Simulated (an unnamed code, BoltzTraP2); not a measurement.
## How the level of theory moves the band edges of ZnO (zincite)

Which level of theory is worth its cost for the band edges of ZnO (zincite)?

Method: DFT PBE, scalar-relativistic, plane waves, PAW, in the first sound run; inputs show where later runs differ, in the unnamed code.

**What experiment says.**

“Effect of Strain and Surface Proximity on the Acceptor Grouping in ZnO” (2023, pmc:10652265) quotes from earlier work for ZnO, wurtzite (bulk crystal): band gap (experimental band gap quoted from earlier work) about 3.38 eV [literature gap quoted in the computational methods as the target for the +U parameters …].

### Step 1. The structure

Symmetry: P6_3mc, No. 186, hexagonal system. The conventional cell has a = 3.249 Å, b = 3.249 Å, c = 5.206 Å, α = 90.00°, β = 90.00°, γ = 120.00°. Nearest to Zn lie 4 O at 1.97 to 1.98 Å. Nearest to O lie 4 Zn at 1.97 to 1.98 Å. Farther neighbours and most contacts between anions are not listed.

Structure file:

```cif
data_structure
_symmetry_space_group_name_H-M 'P6_3mc'
_symmetry_Int_Tables_number 186
_cell_length_a 3.2493
_cell_length_b 3.2493
_cell_length_c 5.2057
_cell_angle_alpha 90.000
_cell_angle_beta 90.000
_cell_angle_gamma 120.000
_cell_volume 47.60
loop_
_atom_site_label
_atom_site_type_symbol
_atom_site_symmetry_multiplicity
_atom_site_Wyckoff_symbol
_atom_site_fract_x
_atom_site_fract_y
_atom_site_fract_z
_atom_site_occupancy
Zn1 Zn 2 b 0.33333 0.66667 0.50000 1
O1 O 2 b 0.66667 0.33333 0.37901 1
```

### Step 2. Run at the given cell

The cell keeps its given size, so that the results do not carry the functional's error in volume. The ions relax in it.

File input.yaml:

```yaml
crystal:
  lattice:
    - [3.249308, 0.0, 0.0]
    - [-1.624654, 2.813983, 0.0]
    - [0.0, 0.0, 5.205709]
  atoms:
    - { symbol: Zn, position: [0.333333, 0.666667, 0.5] }
    - { symbol: Zn, position: [0.666667, 0.333333, 0.0] }
    - { symbol: O, position: [0.666667, 0.333333, 0.37901] }
    - { symbol: O, position: [0.333333, 0.666667, 0.87901] }
kpoints:
  mp_grid: { grid: [9, 9, 6] }
hamiltonian:
  xc: pbe
scf:
  occupations: { method: gaussian, width: 0.02 }
output:
  forces: true
  stress: true
  eigenvalues: true
  populations: true
  write_density: true
  write_potential: true
  elf: true
  volumetric_format: npy
relax:
  adjacent_minimum: "off"
  f_tol: 0.001
  max_steps: 60
```

Started as:

```
dft run input.yaml --threads 4 --pin off --max-ram 9216MiB --backend cpu --events-out ev --progress --plain --runs-dir out
```

Numbers of over 12 decimals in the logs are rounded to 6 here.

Output:

```text
[...]
atoms:
    - { symbol: Zn, position: [0.333333, 0.666667, 0.498984] }
    - { symbol: Zn, position: [0.666667, 0.333333, -0.00101553] }
    - { symbol: O, position: [0.666667, 0.333333, 0.380026] }
    - { symbol: O, position: [0.333333, 0.666667, 0.880026] }
--- Löwdin populations: 4 sites ---
  site symbol       q [e]
     0     Zn     10.5734
     1     Zn     10.5734
     2      O      7.2543
     3      O      7.2543
  spilling = 0.009572 (of n_electrons = 36.000000)
[key lines of the parts left out:]
SCF converged after 5 iterations
Free energy (F): -7773.667202 eV
Fermi energy:    7.626940 eV
P = ⅓ Tr σ = 4.9007 GPa (49.007 kbar)
```

The job ended after 6.2 s (4 threads of Arm Neoverse V2, shared host; peak memory 0.4 GiB).

Relaxation path:

```tsv
step	energy less that of the first step (eV)	largest force component (eV/Å)
1	0.0000	0.0698
2	-0.0002	0.0563
3	-0.0007	0.0023
4	-0.0007	0.0024
5	-0.0007	0.0001
```

Forces are held to the 12 operations that the run works with; a distortion that breaks them can't arise in this run.

Final coordinates:

```cif
data_structure
_symmetry_space_group_name_H-M 'P 1'
_symmetry_Int_Tables_number 1
_cell_length_a 3.2493
_cell_length_b 3.2493
_cell_length_c 5.2057
_cell_angle_alpha 90.000
_cell_angle_beta 90.000
_cell_angle_gamma 120.000
_cell_volume 47.60
loop_
_atom_site_label
_atom_site_type_symbol
_atom_site_fract_x
_atom_site_fract_y
_atom_site_fract_z
_atom_site_occupancy
Zn1 Zn 0.33333 0.66667 0.49898 1
Zn2 Zn 0.66667 0.33333 0.99898 1
O3 O 0.66667 0.33333 0.38003 1
O4 O 0.33333 0.66667 0.88003 1
```

This step gave:

```
free energy                         : -7773.6672 eV
pressure                            : 4.901 GPa
energy per atom                     : -1943.4168 eV
volume per atom                     : 11.90 Å³
VBM k                               : 0, 0, 0
CBM k                               : 0, 0, 0
gap on the ground-state mesh        : 0.8035 eV
direct gap on the ground-state mesh : 0.8035 eV
```

### Step 3. Curvature at the band edges

The curvature is taken from levels at small steps around each extremum, in 13 directions and at two step lengths.

File input.yaml:

```yaml
crystal:
  lattice:
    - [3.2493078425, 0.0, 0.0]
    - [-1.6246539213, 2.8139831364, 0.0]
    - [0.0, 0.0, 5.205709]
  atoms:
    - { symbol: Zn, position: [0.3333333333, 0.6666666667, 0.4989844651] }
    - { symbol: Zn, position: [0.6666666667, 0.3333333333, -0.0010155349] }
    - { symbol: O, position: [0.6666666667, 0.3333333333, 0.3800255349] }
    - { symbol: O, position: [0.3333333333, 0.6666666667, 0.8800255349] }
kpoints:
  mp_grid: { grid: [9, 9, 6] }
hamiltonian:
  xc: pbe
scf:
  occupations: { method: gaussian, width: 0.01 }
  n_extra_bands: 10
output:
  eigenvalues: true
  eigenstates:
    kpoints:
      - [0.0, 0.0, 0.0]
      - [0.004137147, -0.002068574, 0.0]
      - [0.0, 0.003582875, 0.0]
      - [0.0, 0.0, 0.006628115]
      - [0.002925405, 0.001070772, 0.0]
      - [0.002925405, -0.003996177, 0.0]
      - [0.002925405, -0.001462702, 0.004686785]
      - [0.002925405, -0.001462702, -0.004686785]
      [... 98 more points cut here ...]
checkpoint:
  read: start.run
  write: ck
  compress: false
  write_wavefunctions: false
  write_every: 100000
```

Output:

```text
Warning: checkpoint.read: basis.xc_grid differs: saved 2, current 1 (points along each axis for each point of the dense box; where the key is left out runs that use forces, runs that use the stress, dielectric runs by a finite field, finite-displacement phonons, runs of phonons.displacement_patterns under a GGA or a meta-GGA, phonons by method: dfpt, dielectric runs by the response, runs on support functions, runs on [...]
[...]
--- Band table (eV; the first three rows and the last of 48) ---
  k-point 0: bands = [... 14 lower, 6.4320, 7.1373, 7.2250, 7.2250, 8.0285, 12.4426, 15.4797, 20.0965, ... 6 higher]
  k-point 1: bands = [... 14 lower, 6.4862, 6.5855, 7.1726, 7.1726, 8.6720, 12.2118, 15.6858, 20.0991, ... 6 higher]
  k-point 2: bands = [... 14 lower, 6.6337, 6.6337, 7.0305, 7.0305, 9.6769, 11.5851, 16.3014, 18.7690, ... 6 higher]
  k-point 47: bands = [... 14 lower, 4.5278, 4.5278, 6.0041, 6.0041, 15.2475, 15.2475, 15.2611, 15.2611, ... 6 higher]
[key lines of the parts left out:]
SCF converged after 2 iterations
Free energy (F): -7773.667299 eV
Fermi energy:    7.626802 eV
```

Wall time 4.4 s (4 threads); peak memory 0.37 GiB; 15 s of CPU time.

This step gave:

```
free energy                         : -7773.6673 eV
gap                                 : 0.8036 eV
gap on the ground-state mesh        : 0.8036 eV
direct gap on the ground-state mesh : 0.8036 eV
least direct gap at the extrema     : 0.8036 eV
```

Principal masses from central differences at 0.008 and 0.03 1/Å; none where several bands meet, where no mass tensor could be fitted or where the gap at the point is too small for a parabola. Band extrema:

```tsv
band	point	k1	k2	k3	valleys in the zone	degeneracy	E - E_VBM (eV)	direct gap there (eV)	m1 (m_e)	m2 (m_e)	m3 (m_e)	DOS mass of one valley (m_e)	conductivity mass (m_e)	non-parabolicity (1/eV)
conduction	Γ	0	0	0	1	1	0.8036	0.8036	0.145	0.145	0.148	0.146	0.146	-
valence	Γ	0	0	0	1	2	0	0.8036	-	-	-	-	-	-
```

The refined gap is 0.804 eV, within a few meV of the value on the ground-state mesh.

### Step 4. Self-consistent run, LDA

This step: DFT LDA, scalar-relativistic, plane waves, PAW (unnamed code).

input.yaml, the sections that differ from step 3:

```yaml
hamiltonian:
  xc: lda
scf:
  occupations: { method: gaussian, width: 0.01 }
output:
  forces: true
  stress: true
  eigenvalues: true
  populations: true
# crystal, kpoints: as in step 3
# checkpoint: removed
```

Output:

```text
[...]
Crystal: 4 atoms, lattice volume = 47.598 Å³
Basis set: ecut = 420 eV, 941 PW (Γ)
Bands: 22, of which v1, the nominal top of the filled ones, is band 18 counted from 1 (17 counted from 0)
Symmetry: 12 space group operations
[...]
k-points: 48 of 486 (time reversal used)
[...]
k-point 2: bands = [... 14 lower, 6.1722, 6.1722, 6.5733, 6.5733, 9.1559, 11.0213, 15.6669, 18.1020]
  k-point 47: bands = [... 14 lower, 4.0240, 4.0240, 5.5399, 5.5399, 14.6431, 14.6431, 14.6447, 14.6447]
--- Löwdin populations: 4 sites ---
  site symbol       q [e]
     0     Zn     10.5897
     1     Zn     10.5897
     2      O      7.2283
     3      O      7.2283
  spilling = 0.010111 (of n_electrons = 36.000000)
[key lines of the parts left out:]
SCF converged after 7 iterations
Free energy (F): -7603.886187 eV
Fermi energy:    7.137595 eV
P = ⅓ Tr σ = -7.0855 GPa (-70.855 kbar)
```

The job ended after 1.5 s (4 threads; peak memory 0.38 GiB; 5.4 s of CPU time).

Numbers from this step:

```
free energy                         : -7603.8862 eV
pressure                            : -7.086 GPa
energy per atom                     : -1900.9715 eV
gap on the ground-state mesh        : 0.7346 eV
direct gap on the ground-state mesh : 0.7346 eV
```

For the gap on the ground-state mesh, step 3 gave 0.804 eV; this run, with LDA and other band count, gives 0.735 eV.

### Step 5. Effective masses, LDA

input.yaml: that of step 4 with these lines changed.

```diff
@@ -3,3 +3,3 @@
     - [3.2493078425, 0.0, 0.0]
-    - [-1.6246539213, 2.8139831364, 0.0]
+    - [-1.6246539213, 2.8139831363, 0.0]
     - [0.0, 0.0, 5.205709]
@@ -16,6 +16,21 @@
   occupations: { method: gaussian, width: 0.01 }
+  n_extra_bands: 10
 output:
-  forces: true
-  stress: true
   eigenvalues: true
-  populations: true
+  eigenstates:
+    kpoints:
+      - [0.0, 0.0, 0.0]
+      - [0.004137147, -0.002068574, 0.0]
+      - [0.0, 0.003582875, 0.0]
+      - [0.0, 0.0, 0.006628115]
+      - [0.002925405, 0.001070772, 0.0]
+      - [0.002925405, -0.003996177, 0.0]
+      - [0.002925405, -0.001462702, 0.004686785]
+      - [0.002925405, -0.001462702, -0.004686785]
+      [... 98 more points cut here ...]
+checkpoint:
+  read: start.run
+  write: ck
+  compress: false
+  write_wavefunctions: false
+  write_every: 100000
```

Output:

```text
[...]
Crystal: 4 atoms, lattice volume = 47.598 Å³
Basis set: ecut = 420 eV, 941 PW (Γ)
Bands: 28, of which v1, the nominal top of the filled ones, is band 18 counted from 1 (17 counted from 0)
Symmetry: 12 space group operations
[...]
k-points: 48 of 486 (time reversal used)
[...]
--- Band table (eV; the first three rows and the last of 48) ---
  k-point 0: bands = [... 14 lower, 5.9684, 6.6834, 6.7702, 6.7702, 7.5048, 11.8403, 14.8794, 19.4289, ... 6 higher]
  k-point 1: bands = [... 14 lower, 6.0230, 6.1151, 6.7169, 6.7169, 8.1596, 11.6222, 15.0739, 19.4330, ... 6 higher]
  k-point 2: bands = [... 14 lower, 6.1721, 6.1721, 6.5733, 6.5733, 9.1558, 11.0212, 15.6668, 18.1020, ... 6 higher]
  k-point 47: bands = [... 14 lower, 4.0239, 4.0239, 5.5398, 5.5398, 14.6430, 14.6430, 14.6447, 14.6447, ... 6 higher]
[key lines of the parts left out:]
SCF converged after 2 iterations
Free energy (F): -7603.886187 eV
Fermi energy:    7.137554 eV
```

The job ended after 4 s (4 threads; peak memory 0.36 GiB).

This step gave:

```
gap                             : 0.7346 eV
least direct gap at the extrema : 0.7346 eV
```

Principal masses from central differences at 0.008 and 0.03 1/Å; none where several bands meet, where no mass tensor could be fitted or where the gap at the point is too small for a parabola. Band extrema:

```tsv
band	point	k1	k2	k3	valleys in the zone	degeneracy	E - E_VBM (eV)	direct gap there (eV)	m1 (m_e)	m2 (m_e)	m3 (m_e)	DOS mass of one valley (m_e)	conductivity mass (m_e)	non-parabolicity (1/eV)
conduction	Γ	0	0	0	1	1	0.7346	0.7346	0.135	0.135	0.139	0.136	0.136	-
valence	Γ	0	0	0	1	2	0	0.7346	-	-	-	-	-	-
```

The gap goes from 0.80 eV at the first level to 0.73 eV.

### Step 6. Ground state, PBEsol

The same cell under PBEsol, so that only the level of theory changes.

This step: DFT PBEsol, scalar-relativistic, plane waves, PAW (unnamed code).

File input.yaml:

```yaml
crystal:
  lattice:
    - [3.2493078425, 0.0, 0.0]
    - [-1.6246539213, 2.8139831364, 0.0]
    - [0.0, 0.0, 5.205709]
  atoms:
    - { symbol: Zn, position: [0.3333333333, 0.6666666667, 0.4989844651] }
    - { symbol: Zn, position: [0.6666666667, 0.3333333333, -0.0010155349] }
    - { symbol: O, position: [0.6666666667, 0.3333333333, 0.3800255349] }
    - { symbol: O, position: [0.3333333333, 0.6666666667, 0.8800255349] }
kpoints:
  mp_grid: { grid: [9, 9, 6] }
hamiltonian:
  xc: pbesol
scf:
  occupations: { method: gaussian, width: 0.01 }
output:
  forces: true
  stress: true
  eigenvalues: true
  populations: true
```

Output:

```text
[...]
Crystal: 4 atoms, lattice volume = 47.598 Å³
Basis set: ecut = 420 eV, 941 PW (Γ), exchange–correlation on 48×48×72 points (8 copies of the dense FFT grid, shifted against one another)
Bands: 22, of which v1, the nominal top of the filled ones, is band 18 counted from 1 (17 counted from 0)
Symmetry: 12 space group operations
[...]
k-points: 48 of 486 (time reversal used)
[...]
k-point 2: bands = [... 14 lower, 6.4679, 6.4679, 6.8682, 6.8682, 9.4338, 11.3277, 16.0101, 18.4682]
  k-point 47: bands = [... 14 lower, 4.3345, 4.3345, 5.8334, 5.8334, 14.9480, 14.9480, 14.9769, 14.9769]
--- Löwdin populations: 4 sites ---
  site symbol       q [e]
     0     Zn     10.5819
     1     Zn     10.5819
     2      O      7.2378
     3      O      7.2378
  spilling = 0.010014 (of n_electrons = 36.000000)
[key lines of the parts left out:]
SCF converged after 7 iterations
Free energy (F): -7684.255096 eV
Fermi energy:    7.414293 eV
P = ⅓ Tr σ = -1.4632 GPa (-14.632 kbar)
```

Run time: 1.5 s. Hardware: 4 threads; peak memory 0.39 GiB; 5.5 s of CPU time.

This step gave:

- free energy: -7684.2551 eV
- pressure: -1.463 GPa
- energy per atom: -1921.0638 eV
- gap on the ground-state mesh: 0.6992 eV
- direct gap on the ground-state mesh: 0.6992 eV

Against step 4 (now PBEsol), the gap on the ground-state mesh goes from 0.735 to 0.699 eV and the pressure goes from -7.09 GPa to -1.46 GPa.

### Step 7. Curvature at the band edges, PBEsol

The geometry of step 5 again, with the functional changed.

input.yaml: that of step 6 with these lines changed.

```diff
@@ -3,3 +3,3 @@
     - [3.2493078425, 0.0, 0.0]
-    - [-1.6246539213, 2.8139831364, 0.0]
+    - [-1.6246539213, 2.8139831363, 0.0]
     - [0.0, 0.0, 5.205709]
@@ -16,6 +16,21 @@
   occupations: { method: gaussian, width: 0.01 }
+  n_extra_bands: 10
 output:
-  forces: true
-  stress: true
   eigenvalues: true
-  populations: true
+  eigenstates:
+    kpoints:
+      - [0.0, 0.0, 0.0]
+      - [0.004137147, -0.002068574, 0.0]
+      - [0.0, 0.003582875, 0.0]
+      - [0.0, 0.0, 0.006628115]
+      - [0.002925405, 0.001070772, 0.0]
+      - [0.002925405, -0.003996177, 0.0]
+      - [0.002925405, -0.001462702, 0.004686785]
+      - [0.002925405, -0.001462702, -0.004686785]
+      [... 98 more points cut here ...]
+checkpoint:
+  read: start.run
+  write: ck
+  compress: false
+  write_wavefunctions: false
+  write_every: 100000
```

Total energies of two functionals don't compare.

Output:

```text
[...]
Crystal: 4 atoms, lattice volume = 47.598 Å³
Basis set: ecut = 420 eV, 941 PW (Γ)
Bands: 28, of which v1, the nominal top of the filled ones, is band 18 counted from 1 (17 counted from 0)
Symmetry: 12 space group operations
[...]
k-points: 48 of 486 (time reversal used)
[...]
--- Band table (eV; the first three rows and the last of 48) ---
  k-point 0: bands = [... 14 lower, 6.2646, 6.9754, 7.0647, 7.0647, 7.7638, 12.1742, 15.1984, 19.8094, ... 6 higher]
  k-point 1: bands = [... 14 lower, 6.3191, 6.4023, 7.0117, 7.0117, 8.4289, 11.9469, 15.4013, 19.8112, ... 6 higher]
  k-point 2: bands = [... 14 lower, 6.4679, 6.4679, 6.8683, 6.8683, 9.4338, 11.3277, 16.0101, 18.4682, ... 6 higher]
  k-point 47: bands = [... 14 lower, 4.3345, 4.3345, 5.8335, 5.8335, 14.9480, 14.9480, 14.9769, 14.9769, ... 6 higher]
[key lines of the parts left out:]
SCF converged after 2 iterations
Free energy (F): -7684.255217 eV
Fermi energy:    7.414309 eV
```

Wall time 4 s (4 threads); peak memory 0.37 GiB.

This step gave:

| Quantity | Value |
| --- | --- |
| free energy | -7684.2552 eV |
| gap | 0.6992 eV |
| least direct gap at the extrema | 0.6992 eV |

Principal masses from central differences at 0.008 and 0.03 1/Å; none where several bands meet, where no mass tensor could be fitted or where the gap at the point is too small for a parabola. Band extrema:

```tsv
band	point	k1	k2	k3	valleys in the zone	degeneracy	E - E_VBM (eV)	direct gap there (eV)	m1 (m_e)	m2 (m_e)	m3 (m_e)	DOS mass of one valley (m_e)	conductivity mass (m_e)	non-parabolicity (1/eV)
conduction	Γ	0	0	0	1	1	0.6992	0.6992	0.13	0.13	0.134	0.131	0.131	-
valence	Γ	0	0	0	1	2	0	0.6992	-	-	-	-	-	-
```

The gap goes from 0.80 eV at the first level to 0.70 eV.

### Step 8. Ground state, r2SCAN

The same cell under r2SCAN, with the cutoff that its files recommend.

This step: DFT r2SCAN, scalar-relativistic, plane waves, PAW (unnamed code).

File input.yaml:

```yaml
crystal:
  lattice:
    - [3.2493078425, 0.0, 0.0]
    - [-1.6246539213, 2.8139831364, 0.0]
    - [0.0, 0.0, 5.205709]
  atoms:
    - { symbol: Zn, position: [0.3333333333, 0.6666666667, 0.4989844651] }
    - { symbol: Zn, position: [0.6666666667, 0.3333333333, -0.0010155349] }
    - { symbol: O, position: [0.6666666667, 0.3333333333, 0.3800255349] }
    - { symbol: O, position: [0.3333333333, 0.6666666667, 0.8800255349] }
kpoints:
  mp_grid: { grid: [9, 9, 6] }
hamiltonian:
  xc: r2scan
scf:
  occupations: { method: gaussian, width: 0.01 }
output:
  forces: true
  stress: true
  eigenvalues: true
  populations: true
```

Output:

```text
[...]
Crystal: 4 atoms, lattice volume = 47.598 Å³
Basis set: ecut = 500 eV, 1213 PW (Γ), exchange–correlation on 96×96×160 points (64 copies of the dense FFT grid, shifted against one another)
Bands: 22, of which v1, the nominal top of the filled ones, is band 18 counted from 1 (17 counted from 0)
Symmetry: 12 space group operations
[...]
k-point 2: bands = [... 14 lower, 6.2490, 6.2490, 6.6531, 6.6531, 9.7072, 11.7359, 16.6060, 19.1761]
  k-point 47: bands = [... 14 lower, 4.1235, 4.1235, 5.5998, 5.5998, 15.3789, 15.3789, 15.5656, 15.5656]
--- Löwdin populations: 4 sites ---
  site symbol       q [e]
     0     Zn     10.5421
     1     Zn     10.5421
     2      O      7.2906
     3      O      7.2906
  spilling = 0.009293 (of n_electrons = 36.000000)
[key lines of the parts left out:]
SCF converged after 8 iterations
Free energy (F): -7789.851266 eV
Fermi energy:    7.466902 eV
P = ⅓ Tr σ = -1.1326 GPa (-11.326 kbar)
```

Wall time 3.6 s (4 threads); peak memory 0.48 GiB.

This step gave:

* free energy: -7789.8513 eV
* pressure: -1.133 GPa
* energy per atom: -1947.4628 eV
* gap on the ground-state mesh: 1.233 eV
* direct gap on the ground-state mesh: 1.233 eV

Against step 6 (now r2SCAN and cutoff 500 eV), the gap on the ground-state mesh goes from 0.699 to 1.23 eV and the pressure goes from -1.46 GPa to -1.13 GPa. The first move goes the expected way: in the generalised Kohn-Sham scheme the meta-GGA's τ-dependent potential widens gaps.

(Continued in part 2 of 2.)

[Launcher and loader lines and one remark on files are left out of these logs.]

[Logs are printed without paths, hosts, clocks, repeated set-up lines and the standing remarks that a program may print on its own settings, such as how far it seeks lower states.]

[Hosts, paths, dates, database ids (printed as entryN), source tags and the programs' standing remarks are cut or masked in the printed files.]
